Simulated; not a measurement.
**AlN (P6_3mc): Mg_Al-H, q = 0**

How does the lattice of AlN (P6_3mc) respond to Mg_Al-H at charge 0, and which states lie at the filling edge? The model is a cell of 128 host atoms with 1 Mg put on a site of the host and 1 H added.

Calculated with an electronic-structure code; plane-wave PAW DFT, LDA; relaxation and single points of a defect supercell.

## (1) Set-up

The cell holds 129 atoms: 63 Al, 64 N, 1 Mg and 1 H. Cell: a = 14.568 Å, b = 14.568 Å, c = 11.658 Å, α = 125.1°, β = 125.1°, γ = 94.5°. It derives from AlN (space group P6_3mc). Nearest the centre at fractional (0.553, 0.386, 0.500): N94 at 0.00 Å, H129 at 1.02 Å, Mg117 at 1.88 Å, Al8 at 1.88 Å, Al86 at 1.88 Å, Al20 at 1.89 Å, N123 at 3.05 Å, N74 at 3.05 Å.

Known beforehand: the electronic dielectric constant, (4.50, 4.50, 4.73), and the static one, (8.21, 8.21, 9.77), from a response run on this crystal (DFPT, PBEsol) at that run's own cell.

The cell's shortest repeat is 11.7 Å.

## (2) Relaxing the atoms, LDA

Each atom starts 0.05 Å or so off its site in a random direction. Forces are taken at the zone centre alone.

Contents of q0.relax_smeared/input.yaml:

```yaml
crystal:
  lattice:
    - [-4.63315671, 2.67495427, 4.94327145]
    - [4.63315671, -2.67495427, 4.94327145]
    - [1.54438557, 2.67495427, -4.94327145]
  atoms:
    - { symbol: Al, position: [0.41517044, 0.08183711, 0.0] }
    - { symbol: Al, position: [0.41517044, 0.58183711, 0.5] }
    - { symbol: Al, position: [0.91517044, 0.08183711, 0.5] }
    - { symbol: Al, position: [0.91517044, 0.58183711, 0.0] }
    - { symbol: Al, position: [0.33183711, 0.16517044, 0.5] }
    - { symbol: Al, position: [0.33183711, 0.66517044, 0.0] }
    - { symbol: Al, position: [0.83183711, 0.16517044, 0.0] }
    - { symbol: Al, position: [0.83183711, 0.66517044, 0.5] }
    - { symbol: "N", position: [0.02282956, 0.35616289, 0.0] }
    - { symbol: "N", position: [0.02282956, 0.85616289, 0.5] }
    - { symbol: "N", position: [0.52282956, 0.35616289, 0.5] }
    - { symbol: "N", position: [0.52282956, 0.85616289, 0.0] }
    - { symbol: "N", position: [0.10616289, 0.27282956, 0.5] }
    - { symbol: "N", position: [0.10616289, 0.77282956, 0.0] }
    - { symbol: "N", position: [0.60616289, 0.27282956, 0.0] }
    - { symbol: "N", position: [0.60616289, 0.77282956, 0.5] }
  supercell: [2, 2, 2]
  defects:
    - { substitution: { at: 116, symbol: Mg } }
    - { interstitial: { symbol: H, position: [0.491641, 0.279596, 0.363864] } }
basis:
  ecutwfc: 420
  xc_grid: 2
hamiltonian:
  xc: lda
kpoints:
  mp_grid: { grid: [1, 1, 1] }
scf:
  occupations: { method: fermi_dirac, width: 0.01 }
  max_iter: 100
output:
  forces: true
  charged_corrections:
    epsilon: [4.5, 4.5, 4.73]
    static_epsilon: [8.21, 8.21, 9.77]
    defect_position: [0.553083, 0.386417, 0.5]
relax:
  f_tol: 0.01
  max_steps: 80
  random_displacement: { amplitude: 0.05, seed: 7 }
checkpoint:
  write: "../q0.relax_smeared.run"
  compress: false
  write_wavefunctions: true
  write_every: 100000
```

Started as:

```
> dft run input.yaml --threads 4 --pin off --max-ram 7536MiB --backend cpu --events-out ev --progress --plain --runs-dir out
```

Numbers of over 12 decimals in the logs are rounded to 6 here.

Log:

```text
[... repeated set-up lines and file paths are left out, and long positions are rounded to six places ...]
Engine: dft, x86_64-unknown-linux-gnu
Pseudopotentials: kind: paw
Pseudopotential: Al, paw, valence charge 3, recommended cutoff 420 eV (normal), Al.paw
Pseudopotential: N, paw, valence charge 5, recommended cutoff 420 eV (normal), N.paw
Pseudopotential: Mg, paw, valence charge 10, recommended cutoff 420 eV (normal), Mg.paw
Pseudopotential: H, paw, valence charge 1, recommended cutoff 420 eV (normal), H.paw
Functional definition: SPW92
  exchange = slater_x
  correlation = pw_c
Crystal: 129 atoms, lattice volume = 1306.973 Å³
Basis set: ecut = 420 eV, 25531 PW (Γ), exchange–correlation on 200×200×160 points (8 copies of the dense FFT grid, shifted against one another)
Bands: 389, of which v1, the nominal top of the filled ones, is band 260 counted from 1 (259 counted from 0)
Symmetry: 1 space group operations
k-points: 1
Non-local potential: Al, projectors of the file, l = 0: 2, l = 1: 2, l = 2: 1
Non-local potential: N, projectors of the file, l = 0: 2, l = 1: 2, l = 2: 1
Non-local potential: Mg, projectors of the file, l = 0: 3, l = 1: 2, l = 2: 1
Non-local potential: H, projectors of the file, l = 0: 2, l = 1: 1
PAW form: soft (Blöchl's): semilocal exchange-correlation on the pseudo side does not see the compensation charge
PAW frozen core: Al, regenerated for the run's functional, and the local potential with it (the file was generated under x = pbe(κ = 0.804, μ = 0.219515), c = pbe(β = 0.066725))
PAW frozen core: N, regenerated for the run's functional, and the local potential with it (the file was generated under x = pbe(κ = 0.804, μ = 0.219515), c = pbe(β = 0.066725))
PAW frozen core: Mg, regenerated for the run's functional, and the local potential with it (the file was generated under x = pbe(κ = 0.804, μ = 0.219515), c = pbe(β = 0.066725))
PAW one-centre angular grid: Al, 110 points (default); XC on 64 Gauss nodes
PAW one-centre angular grid: N, 110 points (default); XC on 64 Gauss nodes
PAW one-centre angular grid: Mg, 110 points (default); XC on 64 Gauss nodes
PAW one-centre angular grid: H, 110 points (default); XC on 64 Gauss nodes
Initial density: superposition of atomic densities (neutral atoms: chi_scale 0, normalization atom), corrected by the library's trained network
Initial wavefunctions: pseudopotential atomic-orbital guess
Functional: x = slater, c = lda
SCF iter   1: F=—  HF=-58347.544670 eV  |F-HF|=—  |Δ(HF+E_count)|=         —  Δρ=8.66e-3  dr2=1.13e0  ethr=1.77e-3  ⟨swp⟩=6.0  Hψ=1767  notcnv=0  defer=59
preconditioner: auto → Resta (q_TF=auto, 2.340 Å⁻¹)  ε∞=4.2  [insulator: Δε(μ)=4.106 eV  Ē_g=13.079 eV  σ=0.010 eV  W_gap=1.00  n_scr=288 (ndim 8)  ℏωp=23.2 eV  f_vac=0.000  D(μ)=0.00/eV (n_scr^D=0)  ε∞_Penn≈4.2]
SCF iter   2: F=—  HF=-58347.192275 eV  |F-HF|=—  |Δ(HF+E_count)|=   3.52e-1  Δρ=3.09e-3  dr2=8.07e-2  ethr=2.17e-4  ⟨swp⟩=2.0  Hψ=604  notcnv=0  defer=121
SCF iter   3: F=—  HF=-58347.164675 eV  |F-HF|=—  |Δ(HF+E_count)|=   2.76e-2  Δρ=1.28e-3  dr2=1.56e-2  ethr=1.55e-5  ⟨swp⟩=2.0  Hψ=532  notcnv=0  defer=121
SCF iter   4: F=—  HF=-58347.158299 eV  |F-HF|=—  |Δ(HF+E_count)|=   6.38e-3  Δρ=1.89e-4  dr2=3.72e-4  ethr=3.01e-6  ⟨swp⟩=2.0  Hψ=532  notcnv=0  defer=121
SCF iter   5: F=—  HF=-58347.159157 eV  |F-HF|=—  |Δ(HF+E_count)|=   8.58e-4  Δρ=9.16e-5  dr2=1.06e-4  ethr=7.16e-8  ⟨swp⟩=2.0  Hψ=648  notcnv=0  defer=121
SCF iter   6: F=—  HF=-58347.159130 eV  |F-HF|=—  |Δ(HF+E_count)|=   2.67e-5  Δρ=1.72e-5  dr2=2.85e-6  ethr=2.04e-8  ⟨swp⟩=2.0  Hψ=524  notcnv=0  defer=121
SCF iter   7: F=-58347.159130 eV  HF=-58347.159130 eV  |F-HF|=3.68e-7  |Δ(HF+E_count)|=   5.44e-7  Δρ=5.92e-6  dr2=4.72e-7  ethr=4.81e-10  ⟨swp⟩=4.0  Hψ=1074  notcnv=0
SCF 1 converged in 7 iterations: F = -58347.159130 eV  dr2 = 4.72e-7
  greatest PAW one-centre occupation: 1.002 electrons in one spin orbital (limit 2), on the Mg atom at site 116 (counted from 0), in its partial waves of l = 1
relax step   1: F+E_penalty+E_count = -58347.15912951 eV  Δ(F+E_penalty+E_count) = +0.000e0 eV  max|allowed force component| = 3.632e0 eV/Å  Δτ_max = 0.0000 Å  (7 SCF iters, dr2 threshold 2.50e-6 eV, accepted)
[... the SCF cycles and remarks between the steps are left out from here to the last step ...]
relax step   2: F+E_penalty+E_count = -58350.52003539 eV  Δ(F+E_penalty+E_count) = -3.361e0 eV  max|allowed force component| = 1.990e0 eV/Å  Δτ_max = 0.1742 Å  (6 SCF iters, dr2 threshold 1.00e-4 eV, accepted)
relax step   3: F+E_penalty+E_count = -58351.82348515 eV  Δ(F+E_penalty+E_count) = -1.303e0 eV  max|allowed force component| = 1.412e0 eV/Å  Δτ_max = 0.2000 Å  (6 SCF iters, dr2 threshold 1.00e-4 eV, accepted)
relax step   4: F+E_penalty+E_count = -58351.87536065 eV  Δ(F+E_penalty+E_count) = -5.188e-2 eV  max|allowed force component| = 7.273e-1 eV/Å  Δτ_max = 0.1126 Å  (5 SCF iters, dr2 threshold 1.00e-4 eV, accepted)
relax step   5: F+E_penalty+E_count = -58351.90240228 eV  Δ(F+E_penalty+E_count) = -2.704e-2 eV  max|allowed force component| = 4.054e-2 eV/Å  Δτ_max = 0.0382 Å  (5 SCF iters, dr2 threshold 1.00e-4 eV, accepted)
relax step   6: F+E_penalty+E_count = -58351.90240538 eV  Δ(F+E_penalty+E_count) = -3.100e-6 eV  max|allowed force component| = 4.116e-2 eV/Å  Δτ_max = 0.0000 Å  (4 SCF iters, accepted)
relax step   7: F+E_penalty+E_count = -58351.90331793 eV  Δ(F+E_penalty+E_count) = -9.125e-4 eV  max|allowed force component| = 2.866e-2 eV/Å  Δτ_max = 0.0227 Å  (6 SCF iters, dr2 threshold 1.06e-7 eV, accepted)
relax step   8: F+E_penalty+E_count = -58351.90347580 eV  Δ(F+E_penalty+E_count) = -1.579e-4 eV  max|allowed force component| = 1.127e-2 eV/Å  Δτ_max = 0.0030 Å  (5 SCF iters, dr2 threshold 3.98e-7 eV, accepted)
SCF iter   1: F=—  HF=-58351.902733 eV  |F-HF|=—  |Δ(HF+E_count)|=         —  Δρ=9.78e-5  dr2=1.41e-4  ethr=2.65e-7  ⟨swp⟩=4.0  Hψ=897  notcnv=0  defer=122
SCF iter   2: F=—  HF=-58351.902679 eV  |F-HF|=—  |Δ(HF+E_count)|=   5.44e-5  Δρ=5.30e-5  dr2=4.01e-5  ethr=2.72e-8  ⟨swp⟩=1.0  Hψ=448  notcnv=0  defer=122
SCF iter   3: F=—  HF=-58351.903596 eV  |F-HF|=—  |Δ(HF+E_count)|=   9.17e-4  Δρ=1.04e-5  dr2=1.15e-6  ethr=7.71e-9  ⟨swp⟩=2.0  Hψ=462  notcnv=0  defer=122
SCF iter   4: F=—  HF=-58351.903595 eV  |F-HF|=—  |Δ(HF+E_count)|=   2.51e-7  Δρ=3.80e-6  dr2=1.50e-7  ethr=2.21e-10  ⟨swp⟩=2.0  Hψ=523  notcnv=0  defer=122
SCF iter   5: F=-58351.903595 eV  HF=-58351.903595 eV  |F-HF|=5.85e-9  |Δ(HF+E_count)|=   2.56e-8  Δρ=1.07e-6  dr2=1.20e-8  ethr=1.92e-11  ⟨swp⟩=4.0  Hψ=1010  notcnv=0
SCF 9 converged in 5 iterations: F = -58351.903595 eV  dr2 = 1.20e-8
relax step   9: F+E_penalty+E_count = -58351.90359545 eV  Δ(F+E_penalty+E_count) = -1.197e-4 eV  max|allowed force component| = 1.326e-3 eV/Å  Δτ_max = 0.0013 Å  (5 SCF iters, accepted)
NSCF: frozen V_eff on 1 k-points
the band table was solved once a step of the walk had ended and its energy, with any forces and stress, was formed, with the checks that follow a solve (1770 applications of the Hamiltonian). They found nothing against the state; [...]
SCF converged after 5 iterations
Free energy (F): -58351.903595 eV
Harris-Foulkes:  -58351.903595 eV  (|F-HF|=5.85e-9)
Internal energy: -58351.903595 eV  (E = F + TS)
E sigma→0 (E₀):  -58351.903595 eV
Fermi energy:    9.366533 eV
--- Per-component energies (eV) ---
  E_band       = 632.767602
  E_kinetic    = 10307.073003
  E_local      = -16108.695769  (includes V_loc(G=0)·N_el)
  E_nonlocal   = 3776.276136
  E_hartree    = 5598.795345
  E_xc         = -6455.289016
  E_vxc        = -6929.074690  (∫ρ·V_xc dr)
  E_paw        = -35804.143268  (= ΣΔE_a)
  E_vpaw       = -1610.407051  (= ΣTr[D̂ρ^β])
  E_aug_tail   = 0.004623  (compensation charges beyond the density's cutoff)
  E_ewald      = -19674.708087
  E_core_change = 8.783439  (= ΣΔE_core)
  E_smearing   = -0.000000  (= −TS)
  E_closure    = -0.000000  (closes the sum)
  Σ components = -58351.903595   (vs F -58351.903595, Δ=0.00e0)
--- Forces (eV/Å), atoms counted from 1 ---
  atom   1  Al    -0.00002589     0.00006236     0.00114781
  atom   2  Al     0.00003039    -0.00036054     0.00018823
  [... 5 atoms left out ...]
  atom   8  Al    -0.00060550     0.00104881     0.00000953
  [... 11 atoms left out ...]
  atom  20  Al    -0.00081143    -0.00049062    -0.00026710
  [... 53 atoms left out ...]
  atom  74  N     -0.00054057    -0.00128196     0.00028786
  [... 11 atoms left out ...]
  atom  86  Al    -0.00021500    -0.00076097    -0.00017430
  [... 3 atoms left out ...]
  atom  90  N     -0.00024520     0.00011062     0.00024687
  [... 1 atom left out ...]
  atom  92  N     -0.00044065    -0.00073024     0.00009916
  [... 1 atom left out ...]
  atom  94  N     -0.00132572    -0.00048732     0.00069506
  [... 22 atoms left out ...]
  atom 117  Mg     0.00028959     0.00045364    -0.00058647
  [... 5 atoms left out ...]
  atom 123  N      0.00077591     0.00010339    -0.00003589
  [... 5 atoms left out ...]
  atom 129  H     -0.00007112    -0.00025685    -0.00053212
  max |Σ_I F_I| component: 1.79e-5 eV/Å
--- Band table (eV) ---
  k-point 0: bands = ["-64.6736", "-32.1564", "-32.0974", "-32.0870", [... 381 left out ...] "17.5390", "17.7858", "17.8141", "17.9233"]
--- Relaxed structure (9 steps of the walk, 9 accepted, 0 SCFs on fresh bases) ---
  F+E_penalty+E_count = -58351.90359545 eV   max|allowed force component| = 1.326e-3 eV/Å
  atoms:
    - { symbol: Al, position: [0.205336, 0.040041, -0.001200] }
    - { symbol: Al, position: [0.207088, 0.291639, 0.251057] }
    [... 5 atoms left out ...]
    - { symbol: Al, position: [0.409130, 0.333985, 0.238470] }
    [... 11 atoms left out ...]
    - { symbol: Al, position: [0.451709, 0.286385, 0.503334] }
    [... 53 atoms left out ...]
    - { symbol: N, position: [0.512082, 0.429782, 0.249990] }
    [... 11 atoms left out ...]
    - { symbol: Al, position: [0.677417, 0.334196, 0.506674] }
    [... 3 atoms left out ...]
    - { symbol: N, position: [0.513021, 0.431224, 0.753908] }
    [... 1 atom left out ...]
    - { symbol: N, position: [0.763568, 0.429934, 0.501405] }
    [... 1 atom left out ...]
    - { symbol: N, position: [0.536564, 0.358054, 0.464832] }
    [... 22 atoms left out ...]
    - { symbol: Mg, position: [0.663519, 0.579429, 0.747446] }
    [... 5 atoms left out ...]
    - { symbol: N, position: [0.765339, 0.681187, 0.746659] }
    [... 5 atoms left out ...]
    - { symbol: H, position: [0.474431, 0.249175, 0.324409] }
```

It took 33 s on 4 threads of AMD EPYC 9R45, shared host; peak memory 1.9 GiB.

The steps of the relaxation:

```tsv
step	energy less that of the first step (eV)	largest force component (eV/Å)
1	0.0000	3.6317
2	-3.3609	1.9904
3	-4.6644	1.4120
4	-4.7162	0.7273
5	-4.7433	0.0405
6	-4.7433	0.0412
7	-4.7442	0.0287
8	-4.7443	0.0113
9	-4.7445	0.0013
```

The atoms that moved most (Å, from the sites as typed, ahead of the random displacement):

```tsv
atom	dx	dy	dz	length
H129	-0.246	-0.141	-0.082	0.295
N94	-0.220	-0.125	-0.097	0.271
Al20	0.021	0.010	-0.137	0.139
Al86	-0.072	0.088	0.063	0.130
Al8	0.039	-0.106	0.060	0.128
N111	-0.017	0.108	-0.034	0.114
N125	0.084	-0.066	-0.040	0.114
N123	-0.019	-0.014	0.102	0.104
```

The largest force component ends at 0.0013 eV/Å, within the tolerance of 0.01 eV/Å. The energy fell by 4.74 eV, counted from the randomly displaced start.

Neighbours of the ideal centre at the end:

```tsv
atom	distance (Å)
N94	0.269
H129	1.315
Mg117	1.850
Al8	1.996
Al86	1.997
Al20	2.024
N90	3.058
N89	3.066
N11	3.067
N74	3.070
N92	3.071
N15	3.081
N77	3.082
Al113	3.094
N16	3.111
N96	3.112
```

Neighbours of the added atoms: H129: N94 1.05, Al8 1.99, Al86 1.99 Å.

(Continued in part 2 of 2.)

[Logs are printed without paths, hosts, clocks, repeated set-up lines and the standing remarks that a program may print on its own settings, such as how far it seeks lower states.]

[Hosts, paths, dates, database ids (printed as entryN), source tags and the programs' standing remarks are cut or masked in the printed files.]

[A defect's name tells the site on which it was built; relaxed atoms can leave that site.]

[For some hosts the program warned that the k-mesh of the response run may be too coarse for force constants and the static dielectric constant; such warnings are not shown here.]
